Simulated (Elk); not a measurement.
# How Ba2HN absorbs and reflects light, part 2 of 2

Wanted: where Ba2HN starts to absorb, how strongly, and its refractive index.

Elk 11.2.3 (patched build); DFT, PBE, all-electron APW+lo, Dirac cores, scalar-relativistic bands, independent-particle optical response without local fields.

So far. Step 2 (Ground state): There is a gap, 1.18 eV on this mesh (points off the mesh can give less), so no carriers' term is needed.

## (3) Independent particles (continued)

The Im ε has structure finer than the step of the table below, so its rows give means over 0.5 eV, whole bins alone (the curve runs from 0 to 21.9 eV). Peaks (eV: height): E ∥ x 3.08: 6.80, 4.90: 6.12, 13.75: 2.99, 15.18: 2.57; E ∥ z 2.48: 10.4, 3.19: 7.56, 6.33: 5.45, 14.19: 3.01.

Values under the direct gap are tails of Lorentzian lines. Table of Im ε by photon energy; means over each step:

```
photon energy (eV)   E ∥ x   E ∥ z
               0.5  0.0652  0.0662
               1.0   0.201   0.202
               1.5    1.20   0.971
               2.0    3.74    3.68
               2.5    6.22    9.07
               3.0    6.41    6.41
               3.5    5.52    4.95
               4.0    4.96    3.13
               4.5    5.15    2.80
               5.0    5.63    3.45
               5.5    4.67    4.52
               6.0    3.97    4.93
               6.5    3.22    5.02
               7.0    3.04    4.92
               7.5    3.23    4.28
               8.0    2.56    2.58
               8.5    1.99    1.34
               9.0    1.47    1.19
               9.5    1.27    1.12
              10.0    1.22    1.00
              10.5    1.40    1.00
              11.0    1.03   0.662
              11.5   0.730   0.486
              12.0   0.726   0.555
              12.5   0.722   0.728
              13.0   0.851   0.762
              13.5    2.38    1.63
              14.0    2.48    2.50
              14.5    1.92    2.72
              15.0    2.24    2.13
              15.5    2.45    1.92
              16.0    2.21    2.54
              16.5    2.09    2.31
              17.0    1.92    2.17
              17.5    1.92    2.35
              18.0    1.89    2.03
              18.5    2.03    2.19
              19.0    2.09    2.41
              19.5    1.86    2.12
              20.0    1.40    1.40
              20.5    1.13   0.917
              21.0   0.938   0.698
              21.5   0.705   0.684
```

Re ε against photon energy:

```csv
photon energy (eV),E ∥ x,E ∥ z
0,7.14,7.14
1,7.85,7.85
2,9.63,11.5
3,5.61,4.42
4,2.62,2.21
5,1.52,3.97
6,0.496,2.55
7,0.837,0.448
8,0.139,-1.35
9,0.205,0.304
10,0.928,0.632
11,0.747,0.808
12,1.50,1.65
13,2.47,2.25
14,1.27,2.59
15,1.65,1.05
16,0.815,1.27
17,0.518,0.777
18,0.559,0.258
19,0.0923,-0.143
20,-0.558,-1.02
21,-0.385,-0.342
```

Values under the direct gap are tails of Lorentzian lines. The loss function −Im 1/ε at q → 0 by energy loss; read off at these points:

| energy loss (eV) | E ∥ x | E ∥ z |
| --- | --- | --- |
| 0.00 | 0 | 0 |
| 0.50 | 0.00119 | 0.00121 |
| 1.00 | 0.00298 | 0.00298 |
| 1.50 | 0.0128 | 0.0129 |
| 2.00 | 0.0331 | 0.0199 |
| 2.50 | 0.0675 | 0.0782 |
| 3.00 | 0.0882 | 0.107 |
| 3.50 | 0.118 | 0.192 |
| 4.00 | 0.162 | 0.216 |
| 4.50 | 0.128 | 0.144 |
| 5.00 | 0.166 | 0.126 |
| 5.50 | 0.211 | 0.131 |
| 6.00 | 0.264 | 0.162 |
| 6.50 | 0.325 | 0.191 |
| 7.00 | 0.309 | 0.199 |
| 7.50 | 0.288 | 0.223 |
| 8.00 | 0.408 | 0.307 |
| 8.50 | 0.513 | 0.683 |
| 8.80 | 0.621 | 0.947 |
| 9.00 | 0.657 | 0.755 |
| 9.19 | 0.719 | 0.774 |
| 9.50 | 0.618 | 0.822 |
| 10.00 | 0.523 | 0.714 |
| 10.50 | 0.527 | 0.654 |
| 11.00 | 0.639 | 0.606 |
| 11.50 | 0.433 | 0.276 |
| 12.00 | 0.255 | 0.179 |
| 12.50 | 0.217 | 0.177 |
| 13.00 | 0.114 | 0.127 |
| 13.50 | 0.184 | 0.164 |
| 14.00 | 0.329 | 0.193 |
| 14.50 | 0.384 | 0.303 |
| 14.58 | 0.393 | 0.345 |
| 15.00 | 0.288 | 0.380 |
| 15.50 | 0.355 | 0.360 |
| 16.00 | 0.397 | 0.302 |
| 16.50 | 0.458 | 0.403 |
| 17.00 | 0.494 | 0.410 |
| 17.50 | 0.486 | 0.396 |
| 18.00 | 0.501 | 0.523 |
| 18.50 | 0.465 | 0.429 |
| 19.00 | 0.463 | 0.396 |
| 19.50 | 0.508 | 0.431 |
| 20.00 | 0.624 | 0.481 |
| 20.50 | 0.764 | 0.662 |
| 21.00 | 0.858 | 1.14 |
| 21.50 | 1.28 | 1.31 |
| 21.62 | 1.40 | 1.39 |

The reflectivity at normal incidence has structure finer than the step of the table below, so its rows give means over 1 eV, whole bins alone (the curve runs from 0 to 21.9 eV). Peaks (eV: height): E ∥ x 2.3: 30.7, 5.0: 28.8, 5.8: 28.0, 7.6: 24.7, 13.8: 16.1, 21.2: 31.9; E ∥ z 2.3: 37.0, 3.2: 32.3, 7.9: 38.2, 14.5: 17.0, 20.0: 41.3, 20.7: 41.9.

Reflectivity at normal incidence against photon energy; means over each step:

```csv
photon energy (eV),E ∥ x (%),E ∥ z (%)
1,22.8,22.8
2,28.3,31.3
3,27.7,29.3
4,23.9,17.4
5,26.7,18.5
6,24.3,24.4
7,19.3,28.5
8,21.9,36.1
9,14.2,15.8
10,7.65,7.23
11,6.04,3.48
12,2.87,2.55
13,7.02,6.07
14,13.6,13.4
15,12.1,12.7
16,15.1,14.1
17,14.5,15.0
18,14.8,17.0
19,20.3,22.7
20,27.8,36.7
21,28.9,34.0
```

Refractive index n and extinction k against photon energy:

```csv
photon energy (eV),"n, E ∥ x","k, E ∥ x","n, E ∥ z","k, E ∥ z"
0,2.67,0,2.67,0
2,3.15,0.551,3.42,0.411
4,2.00,1.18,1.72,0.869
6,1.46,1.28,2.00,1.21
8,1.14,1.07,0.872,1.45
10,1.10,0.538,0.953,0.525
12,1.26,0.280,1.30,0.206
14,1.41,0.842,1.75,0.684
16,1.26,0.881,1.46,0.928
18,1.11,0.821,1.04,0.904
20,0.681,1.01,0.548,1.15
```

From ε follow the optical constants at some laser and lamp lines:

```
wavelength (nm)   n x    k x  R (%) x   1/α x   n z    k z  R (%) z   1/α z
           1550  2.75  0.022     21.8  5.6 µm  2.75  0.022     21.8  5.6 µm
           1064  2.86  0.049     23.3  1.7 µm  2.87  0.049     23.3  1.7 µm
            800  3.07  0.221     26.1  287 nm  3.02  0.198     25.4  321 nm
            450  2.73  1.165     28.4   31 nm  2.27  1.362     27.6   26 nm
            308  2.01  1.148     22.5   21 nm  1.74  0.854     15.5   29 nm
            248  1.92  1.469     28.1   13 nm  2.17  0.848     19.4   23 nm
            193  1.34  1.222     23.1   13 nm  1.82  1.405     26.7   11 nm
```

Below the direct gap, k and the depth come from the tails of the Lorentzian lines, not from transitions.

Rows near the edge hang on the gap, which this functional as a rule makes too small, and phonon-assisted absorption is left out.

## (4) Summary of results

| Item | Value |
| --- | --- |
| electronic dielectric constant ε∞, mean over x, y and z (by symmetry where fewer were run) (independent particles) | 7.14 |
| main peak of Im epsilon, first axis | 3.11 eV |

What this shows: At this level (PBE, independent particles) Ba2HN has a mean ε∞ = 7.14 and n = 2.75 at 1550 nm (E ∥ x), and Im ε peaks at 3.1 eV (E ∥ x). On the mesh the gap is 1.18 eV and the least direct gap 1.37 eV, so on this mesh the band edges lie at different points. Distinct maxima of Im ε, read by a parabola through the highest points, lie at 3.11 eV (6.8), 3.81 eV (6.0), 4.89 eV (6.1) and 5.75 eV (4.9) for E ∥ x. The static values by axis are 7.14 (x), 7.14 (z). Excitons and phonon-assisted transitions are missing, and so are local fields; PBE gaps are as a rule too small, which pulls the onset down and ε∞ up. Spin-orbit coupling is left out although heavy atoms are present. The sum runs over mesh points, so small or evenly spaced maxima can still be ripples of the mesh. Besides steps told in other documents, this task had 3 steps that ran out of time; those not told in a step above aren't shown.

Run times and hardware (Elk, PBE, LAPW, Ba2HN, 4 atoms, k-mesh 9×9×9), all on 4 threads of Arm Neoverse V2, shared host:

| run | wall time |
| --- | --- |
| SCF | 91 s |
| independent-particle spectrum | 6.9 s |

Each time is that of one step. Some steps read the files of earlier runs, which need not all be listed here.

[Machine, clock and banner lines and Python warnings are left out of the logs.]

[Logs are printed without paths, hosts, clocks, repeated set-up lines and the standing remarks that a program may print on its own settings, such as how far it seeks lower states.]

[Hosts, paths, dates, database ids (printed as entryN), source tags and the programs' standing remarks are cut or masked in the printed files.]
